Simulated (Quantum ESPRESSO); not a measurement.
# Bands by layer and vacuum level of bilayer T-SnSe2, part 2 of 8

How far below the vacuum do the levels of bilayer T-SnSe2 lie, and where along the normal do they sit?

Quantum ESPRESSO 7.5; DFT, PBEsol, plane waves, ultrasoft GBRV pseudopotentials, scalar-relativistic (the session's first sound run).

So far, gap on the k-mesh (eV): step 2 (the crystal that the slab is cut from: self-consistent run) 0.636.

### 3. The crystal that the slab is cut from: levels for the DOS

The levels for the density of states are solved on the fixed potential, without another SCF cycle.

File nscf.in:

```
&control
  calculation = 'nscf'
  prefix = 'pes'
  outdir = './tmp'
  pseudo_dir = './pp'
  verbosity = 'high'
/
&system
  ibrav = 0
  nat = 3
  ntyp = 2
  ecutwfc = 40.0
  ecutrho = 200.0
  occupations = 'smearing'
  nbnd = 25
  smearing = 'fd'
  degauss = 0.00147
/
&electrons
  conv_thr = 1.8e-08
  mixing_beta = 0.5
  electron_maxstep = 120
  diago_full_acc = .true.
/
ATOMIC_SPECIES
Sn 118.7100 sn_pbesol_v1.4.uspp.F.UPF
Se 78.9710 se_pbesol_v1.uspp.F.UPF
CELL_PARAMETERS angstrom
 3.811000000 0.000000000 0.000000000
 -1.905500000 3.300422814 0.000000000
 0.000000000 0.000000000 6.136000000
ATOMIC_POSITIONS crystal
Sn 0.000000000 0.000000000 0.000000000
Se 0.666666667 0.333333333 0.751000000
Se 0.333333333 0.666666667 0.249000000
K_POINTS automatic
12 12 6 0 0 0
```

Command:

```console
OMP_NUM_THREADS=1 mpirun -n 4 pw.x -nk 4 -in nscf.in > nscf.out
```

The log of the run:

```text
[banner, memory and clock lines left out]
Program PWSCF v.7.5 starts

          URL

     Atomic positions and unit cell read from directory:
     ./tmp/pes.save/

     Message from routine setup:
     using ibrav=0 with symmetry is DISCOURAGED, use correct ibrav instead

     G-vector sticks info

     bravais-lattice index     =            0
     lattice parameter (alat)  =       7.2017  a.u.
     unit-cell volume          =     520.8234 (a.u.)^3
     number of atoms/cell      =            3
     number of atomic types    =            2
     number of electrons       =        26.00
     number of Kohn-Sham states=           25
     kinetic-energy cutoff     =      40.0000  Ry
     charge density cutoff     =     200.0000  Ry
     Exchange-correlation= SLA  PW   PSX  PSC
                           (   1   4  10   8   0   0   0)

     celldm(1)=   7.201746  celldm(2)=   0.000000  celldm(3)=   0.000000
     celldm(4)=   0.000000  celldm(5)=   0.000000  celldm(6)=   0.000000

     crystal axes: (cart. coord. in units of alat)
               a(1) = (   1.000000   0.000000   0.000000 )
               a(2) = (  -0.500000   0.866025   0.000000 )
               a(3) = (   0.000000   0.000000   1.610076 )

     reciprocal axes: (cart. coord. in units 2 pi/alat)
               b(1) = (  1.000000  0.577350 -0.000000 )
               b(2) = (  0.000000  1.154701  0.000000 )
               b(3) = (  0.000000 -0.000000  0.621089 )

     PseudoPot. # 1 for Sn read from file:
     ./pp/sn_pbesol_v1.4.uspp.F.UPF
     Pseudo is Ultrasoft + core correction, Zval = 14.0
     Generated by new atomic code, or converted to UPF format
     Using radial grid of  891 points,  6 beta functions with:
                l(1) =   0
                l(2) =   0
                l(3) =   1
                l(4) =   1
                l(5) =   2
                l(6) =   2
     Q(r) pseudized with  8 coefficients,  rinner =    1.350   1.350   1.350
                                                       1.350   1.350

     PseudoPot. # 2 for Se read from file:
     ./pp/se_pbesol_v1.uspp.F.UPF
     Pseudo is Ultrasoft + core correction, Zval =  6.0
     Generated by new atomic code, or converted to UPF format
     Using radial grid of  877 points,  6 beta functions with:
                l(1) =   0
                l(2) =   0
                l(3) =   1
                l(4) =   1
                l(5) =   2
                l(6) =   2
     Q(r) pseudized with  8 coefficients,  rinner =    1.300   1.300   1.300
                                                       1.300   1.300

     atomic species   valence    mass     pseudopotential
     Sn               14.00   118.71000     Sn( 1.00)
     Se                6.00    78.97100     Se( 1.00)

     12 Sym. Ops., with inversion, found

                                    s                        frac. trans.

      isym =  1     identity

 cryst.   s( 1) = (     1          0          0      )
                  (     0          1          0      )
                  (     0          0          1      )

 cart.    s( 1) = (  1.0000000  0.0000000  0.0000000 )
                  (  0.0000000  1.0000000  0.0000000 )
                  (  0.0000000  0.0000000  1.0000000 )

      isym =  2     180 deg rotation - cart. axis [1,0,0]

 cryst.   s( 2) = (     1          0          0      )
                  (    -1         -1          0      )
                  (     0          0         -1      )

 cart.    s( 2) = (  1.0000000  0.0000000  0.0000000 )
                  (  0.0000000 -1.0000000  0.0000000 )
                  (  0.0000000  0.0000000 -1.0000000 )

      isym =  3     120 deg rotation - cryst. axis [0,0,1]

 cryst.   s( 3) = (     0          1          0      )
                  (    -1         -1          0      )
                  (     0          0          1      )

 cart.    s( 3) = ( -0.5000000 -0.8660254  0.0000000 )
                  (  0.8660254 -0.5000000  0.0000000 )
                  (  0.0000000  0.0000000  1.0000000 )

      isym =  4     120 deg rotation - cryst. axis [0,0,-1]

 cryst.   s( 4) = (    -1         -1          0      )
                  (     1          0          0      )
                  (     0          0          1      )

 cart.    s( 4) = ( -0.5000000  0.8660254  0.0000000 )
                  ( -0.8660254 -0.5000000  0.0000000 )
                  (  0.0000000  0.0000000  1.0000000 )

      isym =  5     180 deg rotation - cryst. axis [0,1,0]

 cryst.   s( 5) = (    -1         -1          0      )
[...]
cart.    s( 5) = ( -0.5000000 -0.8660254  0.0000000 )
[...]
isym =  6     180 deg rotation - cryst. axis [1,1,0]

 cryst.   s( 6) = (     0          1          0      )
[...]
cart.    s( 6) = ( -0.5000000  0.8660254  0.0000000 )
[...]
isym =  7     inversion

 cryst.   s( 7) = (    -1          0          0      )
[...]
cart.    s( 7) = ( -1.0000000  0.0000000  0.0000000 )
[...]
isym =  8     inv. 180 deg rotation - cart. axis [1,0,0]

 cryst.   s( 8) = (    -1          0          0      )
[...]
cart.    s( 8) = ( -1.0000000  0.0000000  0.0000000 )
[...]
isym =  9     inv. 120 deg rotation - cryst. axis [0,0,1]

 cryst.   s( 9) = (     0         -1          0      )
[...]
cart.    s( 9) = (  0.5000000  0.8660254  0.0000000 )
[...]
isym = 10     inv. 120 deg rotation - cryst. axis [0,0,-1]

 cryst.   s(10) = (     1          1          0      )
[...]
cart.    s(10) = (  0.5000000 -0.8660254  0.0000000 )
[...]
isym = 11     inv. 180 deg rotation - cryst. axis [0,1,0]

 cryst.   s(11) = (     1          1          0      )
                  (     0         -1          0      )
                  (     0          0          1      )

 cart.    s(11) = (  0.5000000  0.8660254  0.0000000 )
                  (  0.8660254 -0.5000000  0.0000000 )
                  (  0.0000000  0.0000000  1.0000000 )

      isym = 12     inv. 180 deg rotation - cryst. axis [1,1,0]

 cryst.   s(12) = (     0         -1          0      )
                  (    -1          0          0      )
                  (     0          0          1      )

 cart.    s(12) = (  0.5000000 -0.8660254  0.0000000 )
                  ( -0.8660254 -0.5000000  0.0000000 )
                  (  0.0000000  0.0000000  1.0000000 )

   Cartesian axes

     site n.     atom                  positions (alat units)
         1        Sn     tau(   1) = (   0.0000000   0.0000000   0.0000000  )
[...]
k = 0.0000 0.0000 0.2070 (  2226 PWs)   bands (ev):

   -14.6661 -14.6661 -14.6255 -14.6103 -14.6103  -7.3893  -5.9713   1.0563
     4.8918   5.7493   5.7493   6.2526   6.2526   8.6637   9.3616  10.8975
    10.8975  14.7626  14.9688  14.9688  15.2338  16.9336  17.9522  18.3726
    18.3726

     occupation numbers
     1.0000   1.0000   1.0000   1.0000   1.0000   1.0000   1.0000   1.0000
[...]
0.0000

          k = 0.0000 0.0000-0.3105 (  2232 PWs)   bands (ev):

[...]
19.0977

     occupation numbers
[...]
0.0000

          k = 0.0000 0.0962 0.0000 (  2243 PWs)   bands (ev):

[...]
18.2167

     occupation numbers
[...]
0.0000

          k = 0.0000 0.0962 0.1035 (  2236 PWs)   bands (ev):

[...]
18.0760

     occupation numbers
[...]
0.0000

          k = 0.0000 0.0962 0.2070 (  2221 PWs)   bands (ev):

[...]
18.3541

     occupation numbers
[...]
0.0000

          k = 0.0000 0.0962-0.3105 (  2240 PWs)   bands (ev):

[...]
19.2130

     occupation numbers
[...]
0.0000

          k = 0.0000 0.1925 0.0000 (  2217 PWs)   bands (ev):

[...]
occupation numbers
[...]
k = 0.0000 0.1925 0.1035 (  2220 PWs)   bands (ev):

[...]
occupation numbers
[...]
k = 0.0000 0.1925 0.2070 (  2233 PWs)   bands (ev):

[...]
occupation numbers
[...]
k = 0.0000 0.1925-0.3105 (  2238 PWs)   bands (ev):

[...]
occupation numbers
[...]
k = 0.0000 0.2887 0.0000 (  2213 PWs)   bands (ev):

[...]
occupation numbers
[...]
k = 0.0000 0.2887 0.1035 (  2214 PWs)   bands (ev):

[...]
occupation numbers
[...]
k = 0.0000 0.2887 0.2070 (  2226 PWs)   bands (ev):

[...]
occupation numbers
[...]
k = 0.0000 0.2887-0.3105 (  2214 PWs)   bands (ev):

[...]
occupation numbers
[...]
k = 0.0000 0.3849 0.0000 (  2234 PWs)   bands (ev):

[...]
k = 0.0000 0.3849 0.1035 (  2228 PWs)   bands (ev):

[...]
k = 0.0000 0.3849 0.2070 (  2224 PWs)   bands (ev):

[...]
k = 0.0000 0.3849-0.3105 (  2216 PWs)   bands (ev):

[...]
k = 0.0000 0.4811 0.0000 (  2228 PWs)   bands (ev):

[...]
k = 0.0000 0.4811-0.3105 (  2218 PWs)   bands (ev):

[...]
k = 0.0000-0.5774 0.0000 (  2232 PWs)   bands (ev):

[...]
k = 0.0000-0.5774 0.1035 (  2232 PWs)   bands (ev):

[...]
k = 0.0000-0.5774 0.2070 (  2224 PWs)   bands (ev):

[...]
k = 0.0000-0.5774-0.3105 (  2224 PWs)   bands (ev):

[...]
k = 0.0833 0.1443-0.3105 (  2226 PWs)   bands (ev):

[...]
k = 0.0833 0.2406-0.3105 (  2230 PWs)   bands (ev):

[...]
k = 0.0833 0.3368-0.3105 (  2214 PWs)   bands (ev):

[...]
k = 0.0833 0.4330-0.3105 (  2224 PWs)   bands (ev):

[...]
k = 0.0833 0.5292-0.3105 (  2222 PWs)   bands (ev):

[...]
k = 0.1667 0.2887-0.3105 (  2216 PWs)   bands (ev):

[...]
k = 0.1667 0.3849-0.3105 (  2216 PWs)   bands (ev):

[...]
k = 0.1667 0.4811-0.3105 (  2228 PWs)   bands (ev):

[...]
k = 0.1667 0.5774-0.3105 (  2220 PWs)   bands (ev):

[...]
k = 0.2500 0.4330 0.1035 (  2225 PWs)   bands (ev):

[...]
k = 0.2500 0.4330 0.2070 (  2221 PWs)   bands (ev):

[...]
k = 0.2500 0.4330-0.3105 (  2224 PWs)   bands (ev):

[...]
k = 0.2500 0.5292 0.0000 (  2225 PWs)   bands (ev):

[...]
k = 0.2500 0.5292 0.1035 (  2229 PWs)   bands (ev):

[...]
k = 0.2500 0.5292 0.2070 (  2227 PWs)   bands (ev):

[...]
k = 0.3333 0.5774 0.0000 (  2223 PWs)   bands (ev):

[...]
k = 0.3333 0.5774 0.1035 (  2232 PWs)   bands (ev):

[...]
k = 0.3333 0.5774 0.2070 (  2232 PWs)   bands (ev):

[...]
k = 0.0000 0.1925-0.1035 (  2220 PWs)   bands (ev):

[...]
k = 0.0000 0.1925-0.2070 (  2233 PWs)   bands (ev):

[...]
k = 0.0000 0.2887-0.1035 (  2214 PWs)   bands (ev):

[...]
k = 0.0000 0.2887-0.2070 (  2226 PWs)   bands (ev):

[...]
k = 0.0000 0.3849-0.1035 (  2228 PWs)   bands (ev):

[...]
k = 0.0000 0.3849-0.2070 (  2224 PWs)   bands (ev):

[...]
k = 0.0000 0.4811-0.1035 (  2232 PWs)   bands (ev):

[...]
k = 0.0000 0.4811-0.2070 (  2222 PWs)   bands (ev):

[...]
k =-0.0833 0.2406-0.1035 (  2222 PWs)   bands (ev):

[...]
k =-0.0833 0.2406-0.2070 (  2221 PWs)   bands (ev):

[...]
k =-0.0833 0.3368-0.1035 (  2222 PWs)   bands (ev):

[...]
k =-0.0833 0.3368-0.2070 (  2222 PWs)   bands (ev):

[...]
k =-0.0833 0.4330-0.1035 (  2228 PWs)   bands (ev):

[...]
k =-0.0833 0.4330-0.2070 (  2219 PWs)   bands (ev):

[...]
k =-0.0833 0.5292-0.1035 (  2226 PWs)   bands (ev):

[...]
occupation numbers
[...]
k =-0.0833 0.5292-0.2070 (  2227 PWs)   bands (ev):

[...]
occupation numbers
[...]
k =-0.1667 0.3849-0.1035 (  2221 PWs)   bands (ev):

[...]
occupation numbers
[...]
k =-0.1667 0.3849-0.2070 (  2221 PWs)   bands (ev):

[...]
occupation numbers
[...]
k =-0.1667 0.4811-0.1035 (  2226 PWs)   bands (ev):

[...]
20.5781

     occupation numbers
[...]
0.0000

          k =-0.1667 0.4811-0.2070 (  2223 PWs)   bands (ev):

[...]
21.4873

     occupation numbers
[...]
0.0000

          k =-0.2500 0.5292-0.1035 (  2229 PWs)   bands (ev):

[...]
20.9855

     occupation numbers
[...]
1.0000   1.0000   1.0000   1.0000   1.0000   0.0000   0.0000   0.0000
     0.0000   0.0000   0.0000   0.0000   0.0000   0.0000   0.0000   0.0000
     0.0000

          k =-0.2500 0.5292-0.2070 (  2227 PWs)   bands (ev):

   -14.7024 -14.6722 -14.6165 -14.6006 -14.5889  -5.5549  -5.2615  -0.9007
     2.0868   2.6131   3.2442   5.5785   6.0656   8.6597  11.2656  11.9297
    12.8820  13.5626  15.1782  15.7077  16.6256  17.8433  18.3216  20.2906
    21.5837

     occupation numbers
     1.0000   1.0000   1.0000   1.0000   1.0000   1.0000   1.0000   1.0000
     1.0000   1.0000   1.0000   1.0000   1.0000   0.0000   0.0000   0.0000
     0.0000   0.0000   0.0000   0.0000   0.0000   0.0000   0.0000   0.0000
     0.0000

     the Fermi energy is     6.8860 ev
     (compare with:     6.8858 eV, computed in scf)

     XML data file, pseudopotentials, collected wavefunctions

                                        0.00s GPU  (    1978 calls)
```

Run time: 19 s. Hardware: 4 MPI ranks of Intel Xeon 6975P-C (Granite Rapids), shared host; 76 s of CPU time.

[end of part 2 of 8]

[Logs are printed without paths, hosts, clocks, repeated set-up lines and the standing remarks that a program may print on its own settings, such as how far it seeks lower states.]

[Hosts, paths, dates, database ids (printed as entryN), source tags and the programs' standing remarks are cut or masked in the printed files.]

[Maps of the electrostatic potential energy from the unnamed code leave out the sawtooth potential of an applied field or a dipole correction, so their vacuum need not be flat; work functions include it.]
